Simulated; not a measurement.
# CdSe (P6_3mc) as a reference phase

Wanted: CdSe (P6_3mc) at rest, in the settings of the defect cells.

Method: plane-wave PAW DFT, r2SCAN; relaxation of a reference phase for chemical potentials; PAW set soft_1.

### 1. Set-up

It takes space group P6_3mc (No. 186, hexagonal). The conventional cell has a = 4.346 Å, b = 4.346 Å, c = 7.090 Å, α = 90.00°, β = 90.00°, γ = 120.00°. Nearest to Cd lie 4 Se at 2.66 to 2.67 Å. Nearest to Se lie 4 Cd at 2.66 to 2.67 Å. Farther neighbours and most contacts between anions are not listed.

### 2. Reference phase

Cell and atoms are relaxed together, until forces and stress fall under their thresholds.

The input, r2scan/input.yaml:

```yaml
crystal:
  lattice:
    - [4.3460854, 0.0, 0.0]
    - [-2.1730427, 3.7638203, 0.0]
    - [0.0, 0.0, 7.0898399]
  atoms:
    - { symbol: Cd, position: [0.66666667, 0.33333333, 0.49995336] }
    - { symbol: Cd, position: [0.33333333, 0.66666667, 0.99995336] }
    - { symbol: Se, position: [0.66666667, 0.33333333, 0.87590664] }
    - { symbol: Se, position: [0.33333333, 0.66666667, 0.37590664] }
basis:
  ecutwfc: 500
  xc_grid: 2
hamiltonian:
  xc: r2scan
  pseudopotentials: { kind: paw, paw: { folder: soft_1 } }
kpoints:
  mp_grid: { grid: [7, 7, 4] }
scf:
  occupations: { method: fermi_dirac, width: 0.01 }
  max_iter: 150
output:
  forces: true
  stress: true
relax:
  f_tol: 0.01
  max_steps: 60
  cell: {}
checkpoint:
  write: "../r2scan.run"
  compress: false
  write_wavefunctions: false
  write_every: 100000
```

On the command line:

```
dft run input.yaml --threads 4 --pin off --max-ram 6594MiB --backend cpu --events-out ev --progress --plain --runs-dir out
```

Numbers of over 12 decimals in the logs are rounded to 6 here.

Output:

```text
[... repeated set-up lines and file paths are left out, and long positions are rounded to six places ...]
Engine: dft, x86_64-unknown-linux-gnu
Pseudopotentials: kind: paw
Pseudopotential: Cd, paw, valence charge 20, recommended cutoff 500 eV (meta_gga), soft_1/Cd.paw
Pseudopotential: Se, paw, valence charge 16, recommended cutoff 500 eV (meta_gga), soft_1/Se.paw
Functional definition: r2SCAN
  parameter k0 = 0.174
  parameter k1 = 0.065
  parameter a1 = 4.9479
  exchange = r2scan_x(k0 = k0, k1 = k1, a1 = a1)
  correlation = r2scan_c
Crystal: 4 atoms, lattice volume = 115.975 Å³
Basis set: ecut = 500 eV, 2875 PW (Γ), exchange–correlation on 64×64×108 points (8 copies of the dense FFT grid, shifted against one another)
Bands: 44, of which v1, the nominal top of the filled ones, is band 36 counted from 1 (35 counted from 0)
Symmetry: 12 space group operations
Space group: P63mc (ITA 186), of the structure as read, at distance tolerance 4.9e-5 Å
k-points: 24 of 196 (time reversal used)
Non-local potential: Cd, projectors of the file, l = 0: 3, l = 1: 2, l = 2: 2, l = 3: 1
Non-local potential: Se, projectors of the file, l = 0: 2, l = 1: 2, l = 2: 3, l = 3: 1
PAW form: soft (Blöchl's): semilocal exchange-correlation on the pseudo side does not see the compensation charge
PAW frozen core: Cd, regenerated for the run's functional (the file was generated under x = pbe(κ = 0.804, μ = 0.219515), c = pbe(β = 0.066725))
PAW frozen core: Se, regenerated for the run's functional (the file was generated under x = pbe(κ = 0.804, μ = 0.219515), c = pbe(β = 0.066725))
PAW one-centre angular grid: Cd, 590 points (default); XC on 160 Gauss nodes
PAW one-centre angular grid: Se, 590 points (default); XC on 160 Gauss nodes
Initial density: superposition of atomic densities (chi_scale 0.1, normalization cell, long waves kept (reshape's long-wave potential 0.00 eV rms))
Initial wavefunctions: pseudopotential atomic-orbital guess
Functional: x = r2scan, c = r2scan; τ floored in thin density (d = 2e-4 eV/Å³)
SCF iter   1: F=—  HF=-27496.600012 eV  |F-HF|=—  |Δ(HF+E_count)|=         —  Δρ=5.12e-2  dr2=2.71e0  dr2_τ=5.34e-3  ethr=3.10e-3  ⟨swp⟩=6.4  Hψ=3937  notcnv=0
preconditioner: auto → Resta (q_TF=auto, 2.520 Å⁻¹)  ε∞=3.4  [insulator: Δε(μ)=0.637 eV  Ē_g=13.445 eV  σ=0.010 eV  W_gap=1.00  n_scr=34 (ndim 8)  ℏωp=20.7 eV  f_vac=0.174  D(μ)=0.00/eV (n_scr^D=0)  ε∞_Penn≈3.4]
SCF iter   2: F=—  HF=-27495.855617 eV  |F-HF|=—  |Δ(HF+E_count)|=   7.44e-1  Δρ=2.00e-2  dr2=3.14e-1  dr2_τ=2.88e-2  ethr=3.10e-3  ⟨swp⟩=3.0  Hψ=1822  notcnv=0  defer=71
SCF iter   3: F=—  HF=-27495.820399 eV  |F-HF|=—  |Δ(HF+E_count)|=   3.52e-2  Δρ=8.24e-3  dr2=5.11e-2  dr2_τ=5.69e-4  ethr=4.36e-4  ⟨swp⟩=3.8  Hψ=2070  notcnv=0  defer=50
automatic band count: iteration 3 solves 43 bands in place of 44: the levels show a gap, and the empty bands left out lie too high to hold charge; the band table lists the bands solved (type scf.n_extra_bands for more)
SCF iter   4: F=—  HF=-27495.821987 eV  |F-HF|=—  |Δ(HF+E_count)|=   1.59e-3  Δρ=1.11e-3  dr2=2.75e-3  dr2_τ=4.51e-5  ethr=7.10e-5  ⟨swp⟩=2.5  Hψ=1944  notcnv=0  defer=53
SCF iter   5: F=—  HF=-27495.821956 eV  |F-HF|=—  |Δ(HF+E_count)|=   3.08e-5  Δρ=5.55e-4  dr2=3.55e-4  dr2_τ=1.86e-5  ethr=3.82e-6  ⟨swp⟩=2.0  Hψ=1766  notcnv=0  defer=29
automatic band count: iteration 5 solves 42 bands in place of 43: the levels show a gap, and the empty bands left out lie too high to hold charge; the band table lists the bands solved (type scf.n_extra_bands for more)
SCF iter   6: F=—  HF=-27495.822064 eV  |F-HF|=—  |Δ(HF+E_count)|=   1.08e-4  Δρ=1.92e-4  dr2=5.54e-5  dr2_τ=1.48e-6  ethr=4.93e-7  ⟨swp⟩=2.0  Hψ=1729  notcnv=0  defer=29
SCF iter   7: F=—  HF=-27495.822125 eV  |F-HF|=—  |Δ(HF+E_count)|=   6.10e-5  Δρ=3.96e-5  dr2=1.87e-6  dr2_τ=3.08e-8  ethr=7.70e-8  ⟨swp⟩=2.0  Hψ=1421  notcnv=0  defer=29
SCF iter   8: F=-27495.822127 eV  HF=-27495.822127 eV  |F-HF|=4.49e-8  |Δ(HF+E_count)|=   1.64e-6  Δρ=6.64e-6  dr2=6.01e-8  dr2_τ=2.26e-9  ethr=1.39e-10  ⟨swp⟩=3.0  Hψ=4457  notcnv=0
SCF 1 converged in 8 iterations: F = -27495.822127 eV  dr2 = 6.01e-8
  greatest PAW one-centre occupation: 1.002 electrons in one spin orbital (limit 2), on the Cd atom at site 1 (counted from 0), in its partial waves of l = 0
relax step   1: F+E_penalty+E_count = -27495.82212681 eV  Δ(F+E_penalty+E_count) = +0.000e0 eV  max|allowed force component| = 2.919e-3 eV/Å  Δτ_max = 0.0000 Å  P = -0.224 GPa  Ω = 115.975 Å³  (8 SCF iters, dr2 threshold 1.00e-7 eV, accepted)
[... the SCF cycles and remarks between the steps are left out from here to the last step ...]
relax step   2: F+E_penalty+E_count = -27495.82264809 eV  Δ(F+E_penalty+E_count) = -5.213e-4 eV  max|allowed force component| = 2.201e-4 eV/Å  Δτ_max = 0.0001 Å  P = +0.110 GPa  Ω = 115.219 Å³  energy of the carried Pulay correction = +2.448e-4 eV  (5 SCF iters, dr2 threshold 1.55e-7 eV, accepted)
relax step   3: F+E_penalty+E_count = -27495.82265264 eV  Δ(F+E_penalty+E_count) = -4.558e-6 eV  max|allowed force component| = 3.223e-4 eV/Å  Δτ_max = 0.0000 Å  P = -0.001 GPa  Ω = 115.467 Å³  energy of the carried Pulay correction = +1.643e-4 eV  (5 SCF iters, dr2 threshold 3.37e-8 eV, accepted)
Initial wavefunctions: pseudopotential atomic-orbital guess (no wavefunctions were taken with the density)
iter 1 solved again at ethr=7.87e-8 eV; its pass at ethr=3.10e-3 eV (dr2=5.67e-5 eV) is discarded
SCF iter   1: F=—  HF=-27495.822476 eV  |F-HF|=—  |Δ(HF+E_count)|=         —  Δρ=9.94e-6  dr2=1.62e-8  dr2_τ=1.37e-7  ethr=7.87e-8  ⟨swp⟩=3.2  Hψ=6755  notcnv=0
SCF iter   2: F=—  HF=-27495.822480 eV  |F-HF|=—  |Δ(HF+E_count)|=   4.02e-6  Δρ=5.32e-6  dr2=5.66e-9  dr2_τ=1.87e-9  ethr=2.25e-11  ⟨swp⟩=2.1  Hψ=1922  notcnv=0
SCF iter   3: F=—  HF=-27495.822480 eV  |F-HF|=—  |Δ(HF+E_count)|=   8.00e-9  Δρ=5.50e-7  dr2=4.47e-10  dr2_τ=3.77e-11  ethr=7.86e-12  ⟨swp⟩=2.0  Hψ=1920  notcnv=0
SCF iter   4: F=—  HF=-27495.822480 eV  |F-HF|=—  |Δ(HF+E_count)|=  2.26e-10  Δρ=2.79e-7  dr2=1.16e-10  dr2_τ=2.53e-12  ethr=1.00e-12  ⟨swp⟩=2.0  Hψ=1280  notcnv=0
SCF iter   5: F=-27495.822480 eV  HF=-27495.822480 eV  |F-HF|=2.18e-11  |Δ(HF+E_count)|=  8.73e-11  Δρ=6.78e-8  dr2=5.06e-12  dr2_τ=6.04e-13  ethr=1.00e-12  ⟨swp⟩=4.0  Hψ=3317  notcnv=0
SCF 4 converged in 5 iterations: F = -27495.822480 eV  dr2 = 5.06e-12
relax step   4: F+E_penalty+E_count = -27495.82247993 eV  Δ(F+E_penalty+E_count) = +1.727e-4 eV  max|allowed force component| = 3.231e-4 eV/Å  Δτ_max = 0.0000 Å  P = -0.001 GPa  Ω = 115.467 Å³  stress off target by 2.44e-3 GPa  SCF on the basis re-selected at this cell (its energy is not comparable with the rows above)  (5 SCF iters)
basis re-selected at this cell: Δ(F+E_penalty+E_count) = +1.727e-4 eV, ΔP = -0.000 GPa vs the last step (what re-selecting the basis moved, of the pressure what is left beyond the Pulay correction that the steps carried, after the strain that the cell walked [...]
SCF converged after 5 iterations
Free energy (F): -27495.822480 eV
Harris-Foulkes:  -27495.822480 eV  (|F-HF|=2.18e-11)
Internal energy: -27495.822480 eV  (E = F + TS)
E sigma→0 (E₀):  -27495.822480 eV
Fermi energy:    7.190261 eV
--- Per-component energies (eV) ---
  E_band       = -1890.517073
  E_kinetic    = 1103.113500
  E_local      = -13401.968917  (includes V_loc(G=0)·N_el)
  E_nonlocal   = -465.006437
  E_hartree    = 6510.673819
  E_xc         = -458.621593
  E_vxc        = -627.308687  (∫ρ·V_xc dr)
  E_paw        = -12527.727436  (= ΣΔE_a)
  E_vpaw       = -1560.082090  (= ΣTr[D̂ρ^β])
  E_aug_tail   = 0.000016  (compensation charges beyond the density's cutoff)
  E_vtau       = 39.387657  (kinetic-family band-sum trace: ∫τ·v_τ [+ j·A + Jᵃ·Aᵃ] dr)
  E_ewald      = -8251.626382
  E_core_change = -4.659049  (= ΣΔE_core)
  E_smearing   = -0.000000  (= −TS)
  E_closure    = 0.000000  (closes the sum)
  Σ components = -27495.822480   (vs F -27495.822480, Δ=0.00e0)
--- Forces (eV/Å), atoms counted from 1 ---
  atom   1  Cd     0.00000000     0.00000000    -0.00006030
  atom   2  Cd     0.00000000    -0.00000000    -0.00006030
  atom   3  Se     0.00000000     0.00000000    -0.00070656
  atom   4  Se     0.00000000    -0.00000000    -0.00070656
  max |Σ_I F_I| component: 1.53e-3 eV/Å
--- Stress (GPa, compression-positive) ---
       -0.000239       0.000000       0.000000
        0.000000      -0.000239       0.000000
        0.000000       0.000000      -0.002440
  P = ⅓ Tr σ = -0.0010 GPa (-0.010 kbar)
--- Relaxed structure (3 steps of the walk, 3 accepted, 1 SCFs on fresh bases) ---
  F+E_penalty+E_count = -27495.82247993 eV   max|allowed force component| = 3.231e-4 eV/Å   (the final SCF, on the basis selected at the relaxed cell)
  cell:  # Å, volume = 115.4671 Å³
    - [4.340237, 2.1644426906350382e-19, 0]
    - [-2.170118, 3.758755, 0]
    - [0, 0, 7.077838]
  atoms:
    - { symbol: Cd, position: [0.666667, 0.333333, 0.499966] }
    - { symbol: Cd, position: [0.333333, 0.666667, 0.999966] }
    - { symbol: Se, position: [0.666667, 0.333333, 0.875894] }
    - { symbol: Se, position: [0.333333, 0.666667, 0.375894] }
```

It took 12 s on 4 threads of Intel Xeon Platinum 8488C (Sapphire Rapids), shared host; peak memory 0.58 GiB.

Step by step:

| step | energy less that of the first step (eV) | largest force component (eV/Å) | pressure (GPa) | volume (Å³) |
| --- | --- | --- | --- | --- |
| 1 | 0.0000 | 0.0029 | -0.22 | 115.97 |
| 2 | -0.0005 | 0.0002 | 0.11 | 115.22 |
| 3 | -0.0005 | 0.0003 | 0.00 | 115.47 |
| 4* | -0.0004 | 0.0003 | 0.00 | 115.47 |

Relaxation steps marked * repeat the geometry before them on a plane-wave basis chosen anew for their cell, so energy and pressure can jump there.

Forces are held to the 12 operations that the run works with; a distortion that breaks them can't arise in this run.

| conventional cell, symmetrised | before | after | change |
| --- | --- | --- | --- |
| a (Å) | 4.346 | 4.340 | -0.1 % |
| b (Å) | 4.346 | 4.340 | -0.1 % |
| c (Å) | 7.090 | 7.078 | -0.2 % |
| volume (Å³/atom) | 28.99 | 28.87 | -0.4 % |

Final coordinates:

```
Cd Se
1.0
     4.34024    0.00000    0.00000
    -2.17012    3.75876    0.00000
     0.00000    0.00000    7.07784
Cd Se
2 2
Cartesian
  2.1701 1.2529 3.5387
  0.0000 2.5058 7.0776
  2.1701 1.2529 6.1994
  0.0000 2.5058 2.6605
```

Numbers from this step:

* energy per atom on the program's zero: -6873.9556 eV

### 3. Summary of results

| Item | Value |
| --- | --- |
| formation energy from Cd (hcp) and Se (trigonal (grey) selenium) | -0.759 eV/atom |
| volume per atom, start and end | 28.99 and 28.87 Å³ |
| cell vectors at the end, lengths | 4.340, 4.340, 7.078 Å |

What this shows: The cell shrank by 0.4 % in volume. The energy per atom is on the program's own zero and has a meaning only in differences between runs alike.

[Logs are printed without paths, hosts, clocks, repeated set-up lines and the standing remarks that a program may print on its own settings, such as how far it seeks lower states.]

[Elemental Th, Pa, Ac and Ra were run at their measured lattice, without relaxation.]

[Hosts, paths, dates, database ids (printed as entryN), source tags and the programs' standing remarks are cut or masked in the printed files.]
